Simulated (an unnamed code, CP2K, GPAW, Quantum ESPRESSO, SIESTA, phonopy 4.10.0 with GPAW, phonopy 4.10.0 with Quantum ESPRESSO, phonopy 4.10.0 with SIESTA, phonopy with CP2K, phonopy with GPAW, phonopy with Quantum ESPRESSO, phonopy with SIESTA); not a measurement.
# SrCl2 (Fm-3m): frozen phonons in the unit cell

Wanted: relaxed cell and Γ modes of SrCl2 (Fm-3m), from more than one program.

Program: Quantum ESPRESSO 7.5. Level of theory: DFT PBE, scalar-relativistic, plane waves, SSSP efficiency pseudopotentials (first level). Results are calculated unless marked as measured.

This is a report of a sequence of runs, with most program output left out.

## Step 1: Starting point

The structure is cubic, space group Fm-3m (No. 225). Conventional cell: a = 6.977 Å, b = 6.977 Å, c = 6.977 Å, α = 90.00°, β = 90.00°, γ = 90.00°. Nearest to Sr lie 8 Cl at 3.02 Å. Cl has 4 Sr at 3.02 Å nearest. Farther neighbours and most contacts between anions are not listed.

## Step 2: A first look

A cheap run with smearing and empty bands tells whether the crystal has a gap, which sets the smearing width and the k meshes later on.

This step: DFT PBE, scalar-relativistic, plane waves, PAW; PAW set soft_1 (unnamed code).

input.yaml

```yaml
crystal:
  lattice:
    - [-3.48835, 0.0, 3.48835]
    - [0.0, 3.48835, 3.48835]
    - [-3.48835, 3.48835, 0.0]
  atoms:
    - { symbol: Sr, position: [0.0, 0.0, 0.0] }
    - { symbol: Cl, position: [0.75, 0.75, 0.75] }
    - { symbol: Cl, position: [0.25, 0.25, 0.25] }
kpoints:
  mp_grid: { grid: [4, 4, 4] }
hamiltonian:
  xc: pbe
  pseudopotentials: { kind: paw, paw: { folder: soft_1 } }
scf:
  occupations: { method: gaussian, width: 0.1 }
output:
  forces: true
  stress: true
  eigenvalues: true
```

The run is started by

```sh
$ dft run input.yaml --threads 4 --pin off --max-ram 9216MiB --backend cpu --events-out ev --progress --plain --runs-dir out
```

Elapsed: 0.97 s, on 4 threads of Arm Neoverse V2, shared host; peak memory 0.31 GiB; 1.7 s of CPU time.

Numbers from this step:

```
pressure          : 0.9931 GPa
gap on the k-mesh : 5.344 eV
volume per atom   : 28.30 Å³
```

A gap of 5.3 eV opens on this mesh, so the crystal is taken as an insulator; the start stands at 0.99 GPa.

## Step 3: The level's own cell, Quantum ESPRESSO PBE

A level has its own equilibrium cell, which is sought here; levels that aren't relaxed below take the first one's cell. Plane waves with SSSP efficiency potentials: the basis doesn't move with the atoms and converges with the cutoff.

This step: DFT PBE, scalar-relativistic, plane waves, SSSP efficiency pseudopotentials (Quantum ESPRESSO 7.5).

relax.py

```python
import os
import numpy as np
from ase.io import read, write
from ase.calculators.espresso import Espresso, EspressoProfile
from ase.constraints import FixSymmetry
from ase.optimize import BFGS
from ase.filters import FrechetCellFilter

def calculator(label):
    return Espresso(profile=EspressoProfile(command='mpirun -n 4 pw.x -nk 4', pseudo_dir=os.path.abspath('pseudo')), directory=label,
                    pseudopotentials={'Sr': 'Sr.upf', 'Cl': 'Cl.upf'}, kpts=(6, 6, 6),
                    input_data=dict(ecutwfc=61.0, ecutrho=488.0, occupations='smearing', smearing='gaussian', degauss=0.002, conv_thr=1e-10,
                                    mixing_beta=0.7, electron_maxstep=200, tprnfor=True, tstress=True, disk_io='none'))

atoms = read('POSCAR')
atoms.set_constraint(FixSymmetry(atoms, symprec=1e-3))
atoms.calc = calculator('relax')
opt = BFGS(FrechetCellFilter(atoms), trajectory='relax.traj')
if not opt.run(fmax=0.002, steps=80):
    raise RuntimeError('relaxation not converged')
print('cell', atoms.cell.cellpar().round(4), 'volume per atom', round(atoms.get_volume() / len(atoms), 4))
```

POSCAR

```
Sr Cl
 1.0000000000000000
    -3.4883500000000001    0.0000000000000000    3.4883500000000001
     0.0000000000000000    3.4883500000000001    3.4883500000000001
    -3.4883500000000001    3.4883500000000001    0.0000000000000000
 Sr  Cl 
   1   2
Direct
 -0.0000000000000000  0.0000000000000000 -0.0000000000000000
  0.7500000000000000  0.7500000000000000  0.7500000000000000
  0.2500000000000000  0.2500000000000000  0.2500000000000000
```

The run is started by

```sh
$ python relax.py
```

Step by step:

| step | energy less that of the first step (eV) | volume (Å³) |
| --- | --- | --- |
| 1 | 0.0000 | 84.90 |
| 2 | -0.0012 | 85.10 |
| 3 | -0.0069 | 87.16 |
| 4 | -0.0069 | 87.22 |

| conventional cell, symmetrised | before | after | change |
| --- | --- | --- | --- |
| a (Å) | 6.977 | 7.040 | +0.9 % |
| b (Å) | 6.977 | 7.040 | +0.9 % |
| c (Å) | 6.977 | 7.040 | +0.9 % |
| volume (Å³/atom) | 28.30 | 29.07 | +2.7 % |

Final coordinates:

```xyz
3
Lattice="-3.5199 0.0000 3.5199 0.0000 3.5199 3.5199 -3.5199 3.5199 0.0000" Properties=species:S:1:pos:R:3 pbc="T T T"
Sr    0.0000    0.0000    0.0000
Cl   -5.2799    5.2799    5.2799
Cl   -1.7600    1.7600    1.7600
```

Worked out from the results:

- volume per atom: 29.07 Å³

The cutoff is raised for this step, since the stress converges more slowly than the forces and a low one would shrink the cell.

## Step 4: Displaced cells, Quantum ESPRESSO PBE (own cell)

At the zone centre all cells move alike, so single atoms of the unit cell are moved, by 0.01 Å along the few directions that symmetry leaves unlike.

forces.py

```python
import os
import numpy as np
from ase.io import read, write
from ase.calculators.espresso import Espresso, EspressoProfile
from glob import glob

def calculator(label):
    return Espresso(profile=EspressoProfile(command='mpirun -n 4 pw.x -nk 4', pseudo_dir=os.path.abspath('pseudo')), directory=label,
                    pseudopotentials={'Sr': 'Sr.upf', 'Cl': 'Cl.upf'}, kpts=(6, 6, 6),
                    input_data=dict(ecutwfc=45.0, ecutrho=360.0, occupations='smearing', smearing='gaussian', degauss=0.002, conv_thr=1e-10,
                                    mixing_beta=0.7, electron_maxstep=200, tprnfor=True, tstress=False, disk_io='none'))

forces = []
for name in sorted(glob('POSCAR-*')):
    atoms = read(name, format='vasp')
    atoms.calc = calculator(name.replace('POSCAR', 'disp'))
    forces.append(atoms.get_forces())
    print(name, 'energy', round(atoms.get_potential_energy(), 6), 'eV  largest force', round(float(abs(forces[-1]).max()), 5), 'eV/A', flush=True)
np.save('forces.npy', np.array(forces))
```

POSCAR

```
Sr Cl
 1.0000000000000000
    -3.5199053000000000    0.0000000000000000    3.5199053000000005
     0.0000000000000000    3.5199052999999991    3.5199053000000005
    -3.5199053000000000    3.5199052999999987    0.0000000000000000
 Sr  Cl 
   1   2
Direct
  0.0000000000000000  0.0000000000000000  0.0000000000000000
  0.7500000000000000  0.7499999999999998  0.7500000000000000
  0.2500000000000001  0.2499999999999999  0.2500000000000000
```

displace.py

```python
import phonopy
from phonopy.interface.calculator import read_crystal_structure, write_supercells_with_displacements

cell, info = read_crystal_structure('POSCAR', interface_mode='vasp')
ph = phonopy.Phonopy(cell, supercell_matrix=[1, 1, 1], primitive_matrix='P')
ph.generate_displacements(distance=0.01)
write_supercells_with_displacements('vasp', ph.supercell, ph.supercells_with_displacements)
ph.save('phonopy_disp.yaml')
print(len(ph.supercells_with_displacements), 'displaced supercells of', len(ph.supercell), 'atoms')
```

The run is started by

```sh
$ python displace.py
$ python forces.py
```

The largest force components lie between 0.016 and 0.018 eV/Å. The forces are taken at 45 Ry, well under the cutoff of the relaxation, so they carry a larger basis error.

## Step 5: Force constants by phonopy, Quantum ESPRESSO PBE (own cell)

Forces over shifts give the constants, symmetry fills in the rest, and the drift of the forces is removed so that the acoustic modes vanish at Γ.

phonons.py

```python
import numpy as np
import phonopy

ph = phonopy.load('phonopy_disp.yaml', produce_fc=False, is_nac=False)
f = np.load('forces.npy')
ph.forces = f - f.mean(axis=1, keepdims=True)
ph.produce_force_constants()
ph.symmetrize_force_constants()
ph.run_qpoints([[0, 0, 0]])
print('THz', np.round(ph.qpoints.frequencies[0], 3))
ph.set_irreps([0, 0, 0], degeneracy_tolerance=0.05)
ph.show_irreps()
```

The run is started by

```sh
$ python phonons.py
```

Worked out from the results:

* highest optical zone-centre mode (no LO-TO term): 171.0 cm⁻¹
* lowest optical zone-centre mode: 125.8 cm⁻¹

No LO-TO term; unit eigenvectors of the mass-weighted matrix. The modes at Γ (shares of kinetic energy by element, %):

| mode | frequency (cm⁻¹) | symmetry | Sr % | Cl % |
| --- | --- | --- | --- | --- |
| 1 | 0.0 | T1u | 55 | 45 |
| 2 | 0.0 | T1u | 55 | 45 |
| 3 | 0.0 | T1u | 55 | 45 |
| 4 | 125.8 | T1u | 45 | 55 |
| 5 | 125.8 | T1u | 45 | 55 |
| 6 | 125.8 | T1u | 45 | 55 |
| 7 | 171.0 | T2g | 0 | 100 |
| 8 | 171.0 | T2g | 0 | 100 |
| 9 | 171.0 | T2g | 0 | 100 |

Displacements in mode 4 (125.8 cm⁻¹), the largest set to 1:
```
Sr1  0.81  0.15 -0.14
Cl2 -1.00 -0.18  0.17
Cl3 -1.00 -0.18  0.17
```

Displacements in mode 7 (171.0 cm⁻¹), the largest set to 1:
```
Sr1  0.00  0.00  0.00
Cl2  1.00 -0.02 -0.03
Cl3 -1.00  0.02  0.03
```

The lowest optical mode at Γ lies at 126 cm⁻¹.

## Step 6: Forces on displaced atoms, GPAW PBE

Plane waves don't move with the atoms and converge with the cutoff; the PAW setups add fixed atomic parts.

This step: DFT PBE, scalar-relativistic, plane waves, GPAW PAW setups (GPAW 26.7.0).

forces.py

```python
import os
import numpy as np
from ase.io import read, write
from gpaw import GPAW, PW, FermiDirac
from glob import glob
from ase.parallel import parprint, world

def calculator(label):
    return GPAW(mode=PW(600), xc='PBE', kpts={'size': (6, 6, 6), 'gamma': True}, occupations=FermiDirac(0.01),
                convergence={'forces': 1e-4, 'density': 1e-7}, maxiter=200, txt=label + '.txt')

forces = []
for name in sorted(glob('POSCAR-*')):
    atoms = read(name, format='vasp')
    atoms.calc = calculator(name.replace('POSCAR', 'disp'))
    forces.append(atoms.get_forces())
    parprint(name, 'energy', round(atoms.get_potential_energy(), 6), 'eV  largest force', round(float(abs(forces[-1]).max()), 5), 'eV/A', flush=True)
if world.rank == 0:
    np.save('forces.npy', np.array(forces))
```

POSCAR is that of step 4.

displace.py is that of step 4.

The run is started by

```sh
$ python displace.py
$ mpirun -n 4 gpaw python forces.py
```

Numbers from this step:

```
net force left over, by displaced cell : 0, 0 eV/Å
```

The largest force components lie between 0.017 and 0.018 eV/Å.

## Step 7: Force constants by phonopy, GPAW PBE

phonons.py is that of step 5.

The run is started by

```sh
$ python phonons.py
```

Numbers from this step:

```yaml
highest_optical_zone_centre_mode_no_lo_to_term: 171.7 cm⁻¹
lowest_optical_zone_centre_mode: 127.9 cm⁻¹
```

No LO-TO term; unit eigenvectors of the mass-weighted matrix. Modes at Γ, with each element's share of the kinetic energy:

| mode | frequency (cm⁻¹) | symmetry | Sr % | Cl % |
| --- | --- | --- | --- | --- |
| 1 | 0.0 | T1u | 55 | 45 |
| 2 | 0.0 | T1u | 55 | 45 |
| 3 | 0.0 | T1u | 55 | 45 |
| 4 | 127.9 | T1u | 45 | 55 |
| 5 | 127.9 | T1u | 45 | 55 |
| 6 | 127.9 | T1u | 45 | 55 |
| 7 | 171.7 | T2g | 0 | 100 |
| 8 | 171.7 | T2g | 0 | 100 |
| 9 | 171.7 | T2g | 0 | 100 |

The highest optical mode goes from 171.0 cm⁻¹ in the first level to 171.7 cm⁻¹ in the same cell.

## Step 8: The two compared: Quantum ESPRESSO PBE SSSP efficiency 45 (own cell) and GPAW PBE 600

Modes are matched by rank at each shared wavevector, so modes of unlike symmetry can be paired where their order differs.

Worked out from the results:

```
root-mean-square difference : 1.59 cm⁻¹
largest difference          : 2.13 cm⁻¹
```

Mode numbers are those of the first run; the acoustic modes at Γ are left out. Frequencies side by side, by row:

| q (reciprocal lattice) | mode | Quantum ESPRESSO PBE SSSP efficiency 45 (own cell) (cm⁻¹) | GPAW PBE 600 (cm⁻¹) |
| --- | --- | --- | --- |
| 0 0 0 | 4 | 125.8 | 127.9 |
| 0 0 0 | 5 | 125.8 | 127.9 |
| 0 0 0 | 6 | 125.8 | 127.9 |
| 0 0 0 | 7 | 171 | 171.7 |
| 0 0 0 | 8 | 171 | 171.7 |
| 0 0 0 | 9 | 171 | 171.7 |

The largest difference on the solved modes is 2.1 cm⁻¹, 1.2 % of the first level's highest frequency.

## Step 9: The level's own cell, SIESTA PBE TZP

A level has its own equilibrium cell, which is sought here; levels that aren't relaxed below take the first one's cell. Strictly confined atomic orbitals (TZP) keep the basis small; forces then carry an error of the basis and a ripple from the real-space grid.

This step: DFT PBE, numerical atomic orbitals (TZP), PseudoDojo norm-conserving pseudopotentials converted to PSML (SIESTA 5.4.2).

relax.py

```python
import os
import numpy as np
from ase.io import read, write
from ase.units import Rydberg
from ase.calculators.siesta import Siesta
from ase.calculators.siesta.parameters import Species
from ase.constraints import FixSymmetry
from ase.optimize import BFGS
from ase.filters import FrechetCellFilter

def calculator(label):
    return Siesta(label='siesta', directory=label, command='mpirun -n 4 siesta < PREFIX.fdf > PREFIX.out', xc='PBE', basis_set='TZP',
                  energy_shift=0.002 * Rydberg, mesh_cutoff=800 * Rydberg, spin='non-polarized', pseudo_path=os.path.abspath('pseudo'), symlink_pseudos=True,
                  species=[Species(symbol=e, basis_set='TZP', pseudopotential=e + '.psml') for e in ['Sr', 'Cl']],
                  fdf_arguments={'kgrid.MonkhorstPack': ['6 0 0 0.0', '0 6 0 0.0', '0 0 6 0.0'], 'SCF.DM.Tolerance': 1e-6, 'MaxSCFIterations': 200, 'SCF.MustConverge': True,
                                 'ElectronicTemperature': '0.01 eV', 'SCF.Mixer.Weight': 0.2, 'SCF.Mixer.History': 8, 'Diag.ParallelOverK': True,
                                 'Grid.CellSampling': ['0.5 0.5 0.0', '0.5 0.0 0.5', '0.0 0.5 0.5']})

atoms = read('POSCAR')
atoms.set_constraint(FixSymmetry(atoms, symprec=1e-3))
atoms.calc = calculator('relax')
opt = BFGS(FrechetCellFilter(atoms), trajectory='relax.traj')
if not opt.run(fmax=0.002, steps=80):
    raise RuntimeError('relaxation not converged')
print('cell', atoms.cell.cellpar().round(4), 'volume per atom', round(atoms.get_volume() / len(atoms), 4))
```

POSCAR is that of step 6.

The run is started by

```sh
$ python relax.py
```

The steps of the relaxation:

| step | energy less that of the first step (eV) | volume (Å³) |
| --- | --- | --- |
| 1 | 0.0000 | 87.22 |
| 2 | -0.0093 | 87.82 |
| 3 | -0.0471 | 92.96 |
| 4 | -0.0472 | 93.27 |

| conventional cell, symmetrised | before | after | change |
| --- | --- | --- | --- |
| a (Å) | 7.040 | 7.199 | +2.3 % |
| b (Å) | 7.040 | 7.199 | +2.3 % |
| c (Å) | 7.040 | 7.199 | +2.3 % |
| volume (Å³/atom) | 29.07 | 31.09 | +6.9 % |

Final coordinates:

```xyz
3
Lattice="-3.5995 0.0000 3.5995 0.0000 3.5995 3.5995 -3.5995 3.5995 0.0000" Properties=species:S:1:pos:R:3 pbc="T T T"
Sr    0.0000    0.0000    0.0000
Cl   -5.3992    5.3992    5.3992
Cl   -1.7997    1.7997    1.7997
```

Numbers from this step:

```yaml
volume_per_atom: 31.09 Å³
```

Its volume is 6.9 % above that of the first level, more than one functional should allow: the basis or the potentials of one of the two are at fault.

## Step 10: Forces on displaced atoms, SIESTA PBE TZP (own cell)

forces.py

```python
import os
import numpy as np
from ase.io import read, write
from ase.units import Rydberg
from ase.calculators.siesta import Siesta
from ase.calculators.siesta.parameters import Species
from glob import glob

def calculator(label):
    return Siesta(label='siesta', directory=label, command='mpirun -n 4 siesta < PREFIX.fdf > PREFIX.out', xc='PBE', basis_set='TZP',
                  energy_shift=0.002 * Rydberg, mesh_cutoff=800 * Rydberg, spin='non-polarized', pseudo_path=os.path.abspath('pseudo'), symlink_pseudos=True,
                  species=[Species(symbol=e, basis_set='TZP', pseudopotential=e + '.psml') for e in ['Sr', 'Cl']],
                  fdf_arguments={'kgrid.MonkhorstPack': ['6 0 0 0.0', '0 6 0 0.0', '0 0 6 0.0'], 'SCF.DM.Tolerance': 1e-6, 'MaxSCFIterations': 200, 'SCF.MustConverge': True,
                                 'ElectronicTemperature': '0.01 eV', 'SCF.Mixer.Weight': 0.2, 'SCF.Mixer.History': 8, 'Diag.ParallelOverK': True,
                                 'Grid.CellSampling': ['0.5 0.5 0.0', '0.5 0.0 0.5', '0.0 0.5 0.5']})

forces = []
for name in sorted(glob('POSCAR-*')):
    atoms = read(name, format='vasp')
    atoms.calc = calculator(name.replace('POSCAR', 'disp'))
    forces.append(atoms.get_forces())
    print(name, 'energy', round(atoms.get_potential_energy(), 6), 'eV  largest force', round(float(abs(forces[-1]).max()), 5), 'eV/A', flush=True)
np.save('forces.npy', np.array(forces))
```

POSCAR

```
Sr Cl
 1.0000000000000000
    -3.5994976999999988    0.0000000000000000    3.5994976999999992
     0.0000000000000000    3.5994976999999997    3.5994976999999992
    -3.5994976999999988    3.5994976999999997    0.0000000000000000
 Sr  Cl 
   1   2
Direct
  0.0000000000000000  0.0000000000000000 -0.0000000000000000
  0.7500000000000001  0.7499999999999999  0.7499999999999999
  0.2500000000000001  0.2500000000000000  0.2500000000000000
```

displace.py is that of step 6.

The run is started by

```sh
$ python displace.py
$ python forces.py
```

Worked out from the results:

```yaml
net_force_left_over_by_displaced_cell: 1.20e-4, 1.50e-4 eV/Å
```

The largest force components lie between 0.020 and 0.025 eV/Å.

## Step 11: From forces to phonons, SIESTA PBE TZP (own cell)

phonons.py is that of step 7.

The run is started by

```sh
$ python phonons.py
```

Numbers from this step:

- highest optical zone-centre mode (no LO-TO term): 172.2 cm⁻¹
- lowest optical zone-centre mode: 157.3 cm⁻¹

No LO-TO term; unit eigenvectors of the mass-weighted matrix. The modes at Γ (shares of kinetic energy by element, %):

| mode | frequency (cm⁻¹) | symmetry | Sr % | Cl % |
| --- | --- | --- | --- | --- |
| 1 | 0.0 | T1u | 55 | 45 |
| 2 | 0.0 | T1u | 55 | 45 |
| 3 | 0.0 | T1u | 55 | 45 |
| 4 | 157.3 | T1u | 45 | 55 |
| 5 | 157.3 | T1u | 45 | 55 |
| 6 | 157.3 | T1u | 45 | 55 |
| 7 | 172.2 | T2g | 0 | 100 |
| 8 | 172.2 | T2g | 0 | 100 |
| 9 | 172.2 | T2g | 0 | 100 |

Displacements in mode 5 (157.3 cm⁻¹), the largest set to 1:
```
Sr1  0.00  0.00  0.81
Cl2  0.00  0.00 -1.00
Cl3  0.00  0.00 -1.00
```

Displacements in mode 8 (172.2 cm⁻¹), the largest set to 1:
```
Sr1  0.00  0.00  0.00
Cl2  0.00  0.00  1.00
Cl3  0.00  0.00 -1.00
```

The highest optical mode goes from 171.0 cm⁻¹ in the first level to 172.2 cm⁻¹, in a cell 6.9 % larger.

## Step 12: Side by side: Quantum ESPRESSO PBE SSSP efficiency 45 (own cell) and SIESTA PBE TZP (own cell)

Worked out from the results:

- root-mean-square difference: 22.29 cm⁻¹
- largest difference: 31.5 cm⁻¹

Optical modes, paired by symmetry label. Frequencies side by side, by row:

| q (reciprocal lattice) | mode | Quantum ESPRESSO PBE SSSP efficiency 45 (own cell) (cm⁻¹) | SIESTA PBE TZP (own cell) (cm⁻¹) |
| --- | --- | --- | --- |
| 0 0 0 | 4 | 125.8 | 157.3 |
| 0 0 0 | 5 | 125.8 | 157.3 |
| 0 0 0 | 6 | 125.8 | 157.3 |
| 0 0 0 | 7 | 171 | 172.2 |
| 0 0 0 | 8 | 171 | 172.2 |
| 0 0 0 | 9 | 171 | 172.2 |

The largest difference on the solved modes is 31.5 cm⁻¹, 18 % of the first level's highest frequency, on a mode that goes from 126 to 157 cm⁻¹. With one functional a miss of this size is no scatter between programs: it points to the atomic-orbital basis or the pseudopotentials of the second run.

(Continued in part 2 of 2.)

[Host names and launcher messages were left out of these logs when they were recorded.]

[Logs are printed without paths, hosts, clocks, repeated set-up lines and the standing remarks that a program may print on its own settings, such as how far it seeks lower states.]

[Hosts, paths, dates, database ids (printed as entryN), source tags and the programs' standing remarks are cut or masked in the printed files.]
